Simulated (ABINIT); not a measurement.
# KIO3 (R3): a self-consistent loop beyond G0W0, cycle by cycle

Wanted: G0W0 and self-consistent gaps of KIO3 (R3), with the cost of the cycles.

Method: PBEsol and many-body steps on it, plane waves, in ABINIT 10.8.3.

**1. Set-up**

The structure is trigonal, space group R3 (No. 146). The conventional cell has a = 6.310 Å, b = 6.310 Å, c = 8.037 Å, α = 90.00°, β = 90.00°, γ = 120.00°. K has 12 O at 2.99 to 3.54 Å nearest. I has 3 O at 1.84 Å nearest. Nearest to O lie 2 I at 1.84 to 2.72 Å and 4 K at 2.99 to 3.54 Å. Farther neighbours and most contacts between anions are not listed.

Coordinates:

```cif
data_structure
_symmetry_space_group_name_H-M 'P 1'
_symmetry_Int_Tables_number 1
_cell_length_a 4.5222
_cell_length_b 4.5222
_cell_length_c 4.5222
_cell_angle_alpha 88.485
_cell_angle_beta 88.485
_cell_angle_gamma 88.485
_cell_volume 92.38
loop_
_atom_site_label
_atom_site_type_symbol
_atom_site_fract_x
_atom_site_fract_y
_atom_site_fract_z
_atom_site_occupancy
K1 K 0.50579 0.50579 0.50579 1
I2 I 0.00474 0.00474 0.00474 1
O3 O 0.59998 0.03538 0.05734 1
O4 O 0.03538 0.05734 0.59998 1
O5 O 0.05734 0.59998 0.03538 1
```

The cell and positions are those that the Materials Project relaxed with its own functionals (PBE, PBE+U or r2SCAN), kept fixed. Spin-orbit coupling is left out unless a step names it.

**2. Empty states on the mesh, 2×2×2 mesh, 84 bands**

This step: ABINIT 10.8.3; DFT, PBEsol, plane waves, norm-conserving pseudopotentials.

The sums over transitions need many empty states on a uniform mesh; this step solves for them.

Input file run.abi:

```
acell 3*1.0 Angstrom
rprim 
  3.155098949409 1.821597227778 2.678999402088
  -3.155098949409 1.821597227778 2.678999402088
  0.000000000000 -3.643194455506 2.678999402123
ntypat 3
znucl 19 53 8
natom 5
typat 1 2 3 3 3
xred 
  0.505789000000 0.505789000000 0.505789000000
  0.004742000000 0.004742000000 0.004742000000
  0.599984000000 0.035378000000 0.057337000000
  0.035378000000 0.057337000000 0.599984000000
  0.057337000000 0.599984000000 0.035378000000
pp_dirpath "pseudos"
pseudos "K.upf, I.upf, O.upf"
ecut 36
ngkpt 2 2 2
nshiftk 1
shiftk 0 0 0
kptopt 1
chksymbreak 0
iscf -2
irdden 1
istwfk *1
nband 84
nbdbuf 6
tolwfr 1e-09
nstep 60
prtvol 0
indata_prefix "in"
outdata_prefix "out"
tmpdata_prefix "tmp"
```

Command:

```sh
$ OMP_NUM_THREADS=1 mpirun -n 4 abinit run.abi > log
```

Numbers of over 12 decimals in the logs are rounded to 6 here.

Log:

```text
.Version 10.8.3 of ABINIT. v10.8.2 released Aug 2026.

 Symmetries : space group R3 (#146); Bravais hR (rhombohedral)
[... echo of the input left out ...]
== DATASET  1 ==================================================================
-   mpi_nproc: 4, omp_nthreads: 1 (-1 if OMP is not activated)

--- !DatasetInfo
iteration_state: {dtset: 1, }
dimensions: {natom: 5, nkpt: 4, mband: 84, nsppol: 1, nspinor: 1, nspden: 1, mpw: 6433, }
cutoff_energies: {ecut:  36.0, pawecutdg:  -1.0, }
[...]
1.28392    1.28392    1.29494    1.36028    1.36028    1.36045    1.40649    1.40649
   1.43579    1.44168    1.44168    1.47067    1.47067    1.49742    1.50639    1.52910
   1.52910    1.54032    1.54032    1.55803
 prteigrs : prtvol=0 or 1, do not print more k-points.

== END DATASET(S) ==============================================================
================================================================================

 -outvars: echo values of variables after computation  --------
            nband          84
             nkpt           4
          spgroup         146
 [... the other variables as echoed above ...]

 Calculation completed.
```

Run time: 20 s. Hardware: 4 MPI ranks of Arm Neoverse V1, shared host; peak memory 0.33 GiB.

Numbers from this step:

```
gap                                                           : 2.457 eV
k of the valence top                                          : 0.5, 0.5, 0.5
k of the conduction bottom                                    : 0.5, 0.5, 0.5
least direct gap                                              : 2.457 eV
k points computed                                             : 4
lowest point of the top converged band, above the valence top : 38.83 eV
```

On this mesh the gap is 2.457 eV.

The density comes from a self-consistent run that is not shown.

**3. Screening, 2×2×2 mesh, 78 bands, screening to 106.1 eV**

The RPA dielectric matrix is built and inverted for each q.

This step: RPA screening on PBEsol, plane waves, norm-conserving pseudopotentials.

run.abi: that of step 2 with these lines changed.

```diff
@@ -23,10 +23,11 @@
 chksymbreak 0
-iscf -2
-irdden 1
 istwfk *1
-nband 84
-nbdbuf 6
-tolwfr 1e-09
-nstep 60
-prtvol 0
+occopt 1
+irdwfk 1
+optdriver 3
+nband 78
+ecuteps 3.9
+inclvkb 2
+awtr 1
+symchi 1
 indata_prefix "in"
```

Log:

```text
.Version 10.8.3 of ABINIT. v10.8.2 released Aug 2026.

 Symmetries : space group R3 (#146); Bravais hR (rhombohedral)
[... echo of the input left out ...]
== DATASET  1 ==================================================================
-   mpi_nproc: 4, omp_nthreads: 1 (-1 if OMP is not activated)

--- !DatasetInfo
iteration_state: {dtset: 1, }
dimensions: {natom: 5, nkpt: 4, mband: 78, nsppol: 1, nspinor: 1, nspden: 1, mpw: 6433, }
cutoff_energies: {ecut:  36.0, pawecutdg:  -1.0, }
electrons: {nelect:   3.40000000E+01, charge:   0.00000000E+00, occopt:   1.00000000E+00, tsmear:   1.00000000E-02, }

 SCREENING: Calculation of the susceptibility and dielectric matrices

 Based on a program developped by R.W. Godby, V. Olevano, G. Onida, and L. Reining.
 Incorporated in ABINIT by V. Olevano, G.-M. Rignanese, and M. Torrent.
.Using double precision arithmetic ; gwpc =  8

[... cell and pseudopotentials left out ...]
--------------------------------------------------------------------------------

 ==== K-mesh for the wavefunctions ====
 Number of points in the irreducible wedge :     4
[... list of points left out ...]
 Together with  3 symmetry operations and time-reversal symmetry
 yields     8 points in the full Brillouin Zone.

 ==== Q-mesh for the screening function ====
 Number of points in the irreducible wedge :     4
[... list of points left out ...]
 Together with  3 symmetry operations and time-reversal symmetry
 yields     8 points in the full Brillouin Zone.

 setmesh: FFT mesh size selected  =    32x   32x   32
          total number of points  =        32768

 vcoul_init : cutoff-mode = AUXILIARY_FUNCTION
 q-points for optical limit:   1
     1)      0.000010    0.000020    0.000030

- screening: taking advantage of time-reversal symmetry
- Maximum band index for partially occupied states nbvw = 17
- Remaining bands to be divided among processors   nbcw = 61
- Number of bands treated by each node ~15

 Number of electrons calculated from density =   34.0000; Expected =   34.0000
 average of density, n =  0.054537
 r_s =    1.6358
 omega_plasma =   22.5269 [eV]

 calculating chi0 at frequencies [eV] :
  1    0.000000E+00    0.000000E+00
  2    0.000000E+00    2.252694E+01

--------------------------------------------------------------------------------
  q-point number  1        q = ( 0.000000, 0.000000, 0.000000) [r.l.u.]
--------------------------------------------------------------------------------
[... chi0 elements left out ...]
 For q-point:  0.000010 0.000020 0.000030
  dielectric constant =   4.2863
  dielectric constant without local fields =   5.0708

  Average fulfillment of the sum rule on Im[epsilon] for q-point    1 :     48.96  [%]
[... wings left out ...]
  q-point number  2        q = ( 0.500000, 0.000000, 0.000000) [r.l.u.]
--------------------------------------------------------------------------------
[... chi0 elements left out ...]
  Average fulfillment of the sum rule on Im[epsilon] for q-point    2 :     57.90  [%]

 [... 2 further q-points ...]
```

It took 11 s on 4 MPI ranks; peak memory 0.71 GiB; 44 s of CPU time.

Numbers from this step:

```
ε∞ with local fields, on this mesh, along the program's q direction : 4.286
the same without local fields                                       : 5.071
plasma frequency                                                    : 22.53 eV
plane waves in the screening matrix                                 : 251
```

Local fields lower ε∞ by 15 %. On a Γ-centred mesh this coarse the value itself is usually too large, while a short band sum pulls it down.

**4. G0W0**

The self-energy is evaluated for the states that the input lists, and the levels follow from it, in one-shot runs by the linearised quasiparticle equation.

This step: G0W0 on PBEsol, plane waves, norm-conserving pseudopotentials.

run.abi: that of step 3 with these lines changed.

```diff
@@ -26,8 +26,17 @@
 irdwfk 1
-optdriver 3
+optdriver 4
 nband 78
+gwcalctyp 0
+ecutsigx 36
+symsigma 1
+nkptgw 2
+kptgw 
+  0.5000000000 0.5000000000 0.5000000000
+  0.0000000000 0.0000000000 0.0000000000
+bdgw 
+  16 19
+  15 20
 ecuteps 3.9
-inclvkb 2
-awtr 1
-symchi 1
+irdscr 1
+ppmodel 1
 indata_prefix "in"
```

Log:

```text
.Version 10.8.3 of ABINIT. v10.8.2 released Aug 2026.

 Symmetries : space group R3 (#146); Bravais hR (rhombohedral)
[... echo of the input left out ...]
== DATASET  1 ==================================================================
-   mpi_nproc: 4, omp_nthreads: 1 (-1 if OMP is not activated)

--- !DatasetInfo
iteration_state: {dtset: 1, }
dimensions: {natom: 5, nkpt: 4, mband: 78, nsppol: 1, nspinor: 1, nspden: 1, mpw: 6433, }
cutoff_energies: {ecut:  36.0, pawecutdg:  -1.0, }
electrons: {nelect:   3.40000000E+01, charge:   0.00000000E+00, occopt:   1.00000000E+00, tsmear:   1.00000000E-02, }

 SIGMA: Calculation of the GW corrections

 Based on a program developped by R.W. Godby, V. Olevano, G. Onida, and L. Reining.
 Incorporated in ABINIT by V. Olevano, G.-M. Rignanese, and M. Torrent.
.Using double precision arithmetic ; gwpc =  8

[... cell and pseudopotentials left out ...]
--------------------------------------------------------------------------------

 ==== K-mesh for the wavefunctions ====
 Number of points in the irreducible wedge :     4
[... list of points left out ...]
 Together with  3 symmetry operations and time-reversal symmetry
 yields     8 points in the full Brillouin Zone.

 ==== Q-mesh for screening function ====
 Number of points in the irreducible wedge :     4
[... list of points left out ...]
 Together with  3 symmetry operations and time-reversal symmetry
 yields     8 points in the full Brillouin Zone.

 vcoul_init : cutoff-mode = AUXILIARY_FUNCTION
 q-points for optical limit:   1
     1)      0.000010    0.000020    0.000030
 setmesh: FFT mesh size selected  =    48x   48x   48
          total number of points  =       110592

 Number of electrons calculated from density =   34.0000; Expected =   34.0000
 average of density, n =  0.054537
 r_s =    1.6358
 omega_plasma =   22.5269 [eV]

 === KS Band Gaps ===
  >>>> For spin  1
   Minimum direct gap =   2.4574 [eV], located at k-point      :   0.5000  0.5000  0.5000
   Fundamental gap    =   2.4574 [eV], Top of valence bands at :   0.5000  0.5000  0.5000
                                       Bottom of conduction at :   0.5000  0.5000  0.5000
 SIGMA fundamental parameters:
 PLASMON POLE MODEL  1
 number of plane-waves for SigmaX                 6433
 number of plane-waves for SigmaC and W            251
 number of plane-waves for wavefunctions          6433
 number of bands                                    78
 number of independent spin polarizations            1
 number of spinorial components                      1
 number of k-points in IBZ                           4
 number of q-points in IBZ                           4
 number of symmetry operations                       3
 number of k-points in BZ                            8
 number of q-points in BZ                            8
 number of frequencies for dSigma/dE                 9
 frequency step for dSigma/dE [eV]                0.25
 number of omega for Sigma on real axis              0
 max omega for Sigma on real axis  [eV]           0.00
 zcut for avoiding poles [eV]                     0.10

 EPSILON^-1 parameters (SCR file):
 dimension of the eps^-1 matrix on file            251
 dimension of the eps^-1 matrix used               251
 number of plane-waves for wavefunctions          6433
 number of bands                                    78
 number of q-points in IBZ                           4
 number of frequencies                               2
 number of real frequencies                          1
 number of imag frequencies                          1

 matrix elements of self-energy operator (all in [eV])

 Perturbative Calculation

--- !SelfEnergy_ee
iteration_state: {dtset: 1, }
kpoint     : [   0.500,    0.500,    0.500, ]
spin       : 1
KS_gap     :    2.457
QP_gap     :    4.195
Delta_QP_KS:    1.738
data: !SigmaeeData |
     Band     E0 <VxcDFT>   SigX SigC(E0)      Z dSigC/dE  Sig(E)    E-E0       E
       16   1.318 -19.348 -24.620   4.984   0.756  -0.323 -19.566  -0.218   1.100
       17   1.914 -16.956 -20.562   3.248   0.786  -0.273 -17.236  -0.281   1.633
       18   4.371 -13.616  -9.527  -2.292   0.811  -0.233 -12.159   1.457   5.828
       19   4.371 -13.616  -9.527  -2.292   0.811  -0.233 -12.159   1.457   5.828

--- !SelfEnergy_ee
iteration_state: {dtset: 1, }
kpoint     : [   0.000,    0.000,    0.000, ]
spin       : 1
KS_gap     :    5.973
QP_gap     :    7.273
Delta_QP_KS:    1.301
data: !SigmaeeData |
     Band     E0 <VxcDFT>   SigX SigC(E0)      Z dSigC/dE  Sig(E)    E-E0       E
       15   0.613 -18.621 -23.990   4.932   0.756  -0.323 -18.951  -0.330   0.283
       16   0.613 -18.621 -23.990   4.932   0.756  -0.323 -18.951  -0.330   0.283
       17   0.870 -18.685 -24.138   5.048   0.755  -0.325 -18.991  -0.306   0.564
       18   6.843  -9.380  -5.052  -3.148   0.843  -0.186  -8.385   0.995   7.837
       19   8.373 -16.604 -10.953  -3.044   0.787  -0.271 -14.553   2.050  10.424
       20   8.373 -16.604 -10.953  -3.044   0.787  -0.271 -14.553   2.050  10.424

== END DATASET(S) ==============================================================
================================================================================

 -outvars: echo values of variables after computation  --------
           etotal      0.0000000000E+00
            nband          78
             nkpt           4
          spgroup         146
 [... the other variables as echoed above ...]

 Calculation completed.
```

Elapsed: 6.1 s, on 4 MPI ranks; peak memory 0.55 GiB.

This step gave:

```
G0W0 gap on the points computed              : 4.195 eV
starting gap on the mesh                     : 2.457 eV
k of the valence top                         : 0.5, 0.5, 0.5
k of the conduction bottom                   : 0.5, 0.5, 0.5
Z at the valence top                         : 0.786
Z at the conduction bottom                   : 0.811
least direct G0W0 gap on the computed points : 4.195 eV
```

The gap on the mesh goes from 2.46 eV to 4.20 eV, a correction of +1.74 eV.

**5. evGW0, cycle 1**

This step: evGW0 on PBEsol, plane waves, norm-conserving pseudopotentials.

run.abi: that of step 4 with these lines changed.

```diff
@@ -28,12 +28,16 @@
 nband 78
-gwcalctyp 0
+gwcalctyp 10
 ecutsigx 36
 symsigma 1
-nkptgw 2
+nkptgw 4
 kptgw 
+  0.0000000000 0.0000000000 0.0000000000
+  0.5000000000 0.0000000000 0.0000000000
+  0.5000000000 0.5000000000 0.0000000000
   0.5000000000 0.5000000000 0.5000000000
-  0.0000000000 0.0000000000 0.0000000000
 bdgw 
-  16 19
-  15 20
+  9 21
+  9 21
+  9 21
+  9 21
 ecuteps 3.9
```

Log:

```text
.Version 10.8.3 of ABINIT. v10.8.2 released Aug 2026.

 Symmetries : space group R3 (#146); Bravais hR (rhombohedral)
[... echo of the input left out ...]
== DATASET  1 ==================================================================
-   mpi_nproc: 4, omp_nthreads: 1 (-1 if OMP is not activated)

--- !DatasetInfo
iteration_state: {dtset: 1, }
dimensions: {natom: 5, nkpt: 4, mband: 78, nsppol: 1, nspinor: 1, nspden: 1, mpw: 6433, }
cutoff_energies: {ecut:  36.0, pawecutdg:  -1.0, }
electrons: {nelect:   3.40000000E+01, charge:   0.00000000E+00, occopt:   1.00000000E+00, tsmear:   1.00000000E-02, }

 SIGMA: Calculation of the GW corrections

 Based on a program developped by R.W. Godby, V. Olevano, G. Onida, and L. Reining.
 Incorporated in ABINIT by V. Olevano, G.-M. Rignanese, and M. Torrent.
.Using double precision arithmetic ; gwpc =  8

[... cell and pseudopotentials left out ...]
--------------------------------------------------------------------------------

 ==== K-mesh for the wavefunctions ====
 Number of points in the irreducible wedge :     4
[... list of points left out ...]
 Together with  3 symmetry operations and time-reversal symmetry
 yields     8 points in the full Brillouin Zone.

 ==== Q-mesh for screening function ====
 Number of points in the irreducible wedge :     4
[... list of points left out ...]
 Together with  3 symmetry operations and time-reversal symmetry
 yields     8 points in the full Brillouin Zone.

 vcoul_init : cutoff-mode = AUXILIARY_FUNCTION
 q-points for optical limit:   1
     1)      0.000010    0.000020    0.000030
 setmesh: FFT mesh size selected  =    48x   48x   48
          total number of points  =       110592

 Number of electrons calculated from density =   34.0000; Expected =   34.0000
[...]
--- !SelfEnergy_ee
iteration_state: {dtset: 1, }
kpoint     : [   0.500,    0.500,    0.000, ]
spin       : 1
KS_gap     :    3.626
QP_gap     :    5.431
Delta_QP_KS:    1.805
data: !SigmaeeData |
     Band     E_DFT   <VxcDFT>   E(N-1)  <Hhartree>   SigX  SigC[E(N-1)]    Z     dSigC/dE  Sig[E(N)]  DeltaE  E(N)_pert E(N)_diago
[...]
--- !SelfEnergy_ee
iteration_state: {dtset: 1, }
kpoint     : [   0.500,    0.500,    0.500, ]
spin       : 1
KS_gap     :    2.457
QP_gap     :    4.195
Delta_QP_KS:    1.738
data: !SigmaeeData |
     Band     E_DFT   <VxcDFT>   E(N-1)  <Hhartree>   SigX  SigC[E(N-1)]    Z     dSigC/dE  Sig[E(N)]  DeltaE  E(N)_pert E(N)_diago
[...]
20     5.659   -15.073     5.659    20.733   -10.035    -2.756     0.808    -0.237   -13.229     1.845     7.504     7.941
       21     9.944    -8.209     9.944    18.153    -3.517    -3.412     0.848    -0.179    -7.124     1.085    11.029    11.224

 New Fermi energy :        1.419265E-01 Ha ,    3.862015E+00 eV

 === QP Band Gaps ===
  >>>> For spin  1
   Minimum direct gap =   4.6118 [eV], located at k-point      :   0.5000  0.5000  0.5000
   Fundamental gap    =   4.6118 [eV], Top of valence bands at :   0.5000  0.5000  0.5000
                                       Bottom of conduction at :   0.5000  0.5000  0.5000

 writing QP data on file : out_QPS

 Convergence of QP corrections
 >>>>> For spin  1 <<<<<
.  kptgw no:  1; Maximum DeltaE = (  -0.319  -0.000) for band index: 13
.  kptgw no:  2; Maximum DeltaE = (  -0.395   0.004) for band index: 12
.  kptgw no:  3; Maximum DeltaE = (  -0.472   0.007) for band index: 12
.  kptgw no:  4; Maximum DeltaE = (  -0.480   0.003) for band index: 12

== END DATASET(S) ==============================================================
================================================================================

 -outvars: echo values of variables after computation  --------
           etotal      0.0000000000E+00
            nband          78
             nkpt           4
          spgroup         146
 [... the other variables as echoed above ...]

 Calculation completed.
```

Wall time 26 s (4 MPI ranks); peak memory 0.91 GiB; 1.7 min of CPU time.

Numbers from this step:

```
quasiparticle gap on the mesh                         : 4.612 eV
gap of the density functional on the mesh             : 2.457 eV
k of the valence top                                  : 0.5, 0.5, 0.5
k of the conduction bottom                            : 0.5, 0.5, 0.5
Z at the valence top                                  : 0.786
Z at the conduction bottom                            : 0.811
least direct quasiparticle gap on the computed points : 4.612 eV
```

Against G0W0 in ABINIT (2×2×2 mesh, 78 bands, screening to 106.1 eV, Godby-Needs plasmon pole), the gap moves by +0.417 eV. This first cycle still uses the starting levels; it takes the full correction, at all points of the mesh, and its linearised value is 4.195 eV.

**6. evGW0, cycle 2**

The corrected levels of the last cycle go back in.

run.abi: that of step 5 with these lines changed.

```diff
@@ -45,2 +45,3 @@
 ppmodel 1
+irdqps 1
 indata_prefix "in"
```

Log:

```text
.Version 10.8.3 of ABINIT. v10.8.2 released Aug 2026.

 Symmetries : space group R3 (#146); Bravais hR (rhombohedral)
[... echo of the input left out ...]
== DATASET  1 ==================================================================
-   mpi_nproc: 4, omp_nthreads: 1 (-1 if OMP is not activated)

--- !DatasetInfo
iteration_state: {dtset: 1, }
dimensions: {natom: 5, nkpt: 4, mband: 78, nsppol: 1, nspinor: 1, nspden: 1, mpw: 6433, }
cutoff_energies: {ecut:  36.0, pawecutdg:  -1.0, }
[...]
.  kptgw no:  2; Maximum DeltaE = (   0.088  -0.003) for band index: 11
.  kptgw no:  3; Maximum DeltaE = (   0.053   0.003) for band index: 12
.  kptgw no:  4; Maximum DeltaE = (   0.062   0.003) for band index: 12

== END DATASET(S) ==============================================================
================================================================================

 -outvars: echo values of variables after computation  --------
           etotal      0.0000000000E+00
            nband          78
             nkpt           4
          spgroup         146
 [... the other variables as echoed above ...]

 Calculation completed.
```

The job ended after 26 s (4 MPI ranks; peak memory 0.91 GiB; 1.7 min of CPU time).

Numbers from this step:

```yaml
quasiparticle_gap_on_the_mesh: 4.379 eV
gap_of_the_density_functional_on_the_mesh: 2.457 eV
k_of_the_valence_top: 0.5, 0.5, 0.5
k_of_the_conduction_bottom: 0.5, 0.5, 0.5
least_direct_quasiparticle_gap_on_the_computed_points: 4.379 eV
```

Against the cycle before, the gap moves by −0.233 eV.

(Continued in part 2 of 3.)

[Paths, hosts, dates, memory and timing lines, banners, echoed tables and standing remarks are left out of the program output.]

[Logs are printed without paths, hosts, clocks, repeated set-up lines and the standing remarks that a program may print on its own settings, such as how far it seeks lower states.]

[Runs of the session that timed out or met a known fault of the program may be left out.]

[Hosts, paths, dates, database ids (printed as entryN), source tags and the programs' standing remarks are cut or masked in the printed files.]

[G0W0 gaps are taken among the corrected bands and points alone; a level outside them can change the order at an edge.]

[Where the unnamed code stands beside ABINIT at settings called matched, ABINIT's density can come from a denser mesh and the files from another edition; pairs whose starting gaps differed by over 0.03 eV were left out, so agreement reads better than it is.]
